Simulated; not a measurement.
Rows from a G0W0 calculation on TiPbO3 (P4mm) (G0W0 on r2SCAN, plane waves, PAW; 4×4×4 mesh, 499 empty bands, screening to 230 eV), in eV. Spin-orbit coupling is left out.

```
row      Σx     Σc     Vxc     Z
  A  -25.62   4.23  -21.14  0.73
  B  -23.92   2.54  -20.99  0.76
  C  -14.08  -6.62  -21.63  0.73
  D  -12.68  -7.08  -20.63  0.74
  E  -13.81  -6.54  -21.25  0.73
  F   -9.42  -3.96  -13.58  0.82
```

Q: Which rows are filled states and which are empty ones, and how can one tell?

Filled: A and B. Empty: C, D, E and F. The sign of Σc tells: for a filled state bare exchange, which holds its interaction with itself, lies below Vxc (Σx − Vxc is -2.9 eV or lower here) and screening gives part back as a positive Σc. For an empty state Σx lies above Vxc (+4.2 eV or more) and the Coulomb hole leaves Σc negative.

Wall times in the study that this comes from, which may hold more runs than are used here (TiPbO3, 5 atoms), all on 1 × NVIDIA H100 80GB HBM3 (shared by up to 6 runs) with 3 threads of AMD EPYC 7R13 (Zen 3), shared host:

| run | level | k-mesh | cutoff | empty bands | screening cutoff | frequencies | runs | wall time |
| --- | --- | --- | --- | --- | --- | --- | --- | --- |
| SCF and bands | LDA | 6×6×6 | 420 eV | – | – | – | 1 | 4.1 s |
| G0W0 | LDA | 4×4×4 | 420 eV to 930 eV | 82 to 740 | 69 eV to 299 eV | contour deformation; plasmon pole | 7 | 9.1 to 58 s each |
| SCF and bands | HSE06 | 4×4×4 | 420 eV | – | – | – | 1 | 14 s |
| SCF and bands | r2SCAN | 6×6×6 | 500 eV | – | – | – | 1 | 4.3 s |
| SCF and bands | LDA, spin-orbit | 6×6×6 | 420 eV | – | – | – | 1 | 7.3 s |
| G0W0 | HSE06 | 4×4×4 | 420 eV | 499 | 230 eV | contour deformation | 1 | 55 s |
| SCF and optical response | LDA | 6×6×6 | 420 eV | – | – | – | 1 | 16 s |
| dielectric response | LDA | 6×6×6 | 420 eV | – | – | – | 1 | 16 s |
| SCF and bands | PBE0 | 4×4×4 | 420 eV | – | – | – | 1 | 11 s |
| G0W0 | r2SCAN | 4×4×4 | 500 eV | 499 | 230 eV | contour deformation | 1 | 39 s |

[Paths, hosts, dates, memory and timing lines, banners, echoed tables and standing remarks are left out of the program output.]

[Logs are printed without paths, hosts, clocks, repeated set-up lines and the standing remarks that a program may print on its own settings, such as how far it seeks lower states.]

[Runs of the session that timed out or met a known fault of the program may be left out.]

[Cells called generated may have been cut or substituted from an entry of the Crystallography Open Database or the Materials Project.]

[Hosts, paths, dates, database ids (printed as entryN), source tags and the programs' standing remarks are cut or masked in the printed files.]
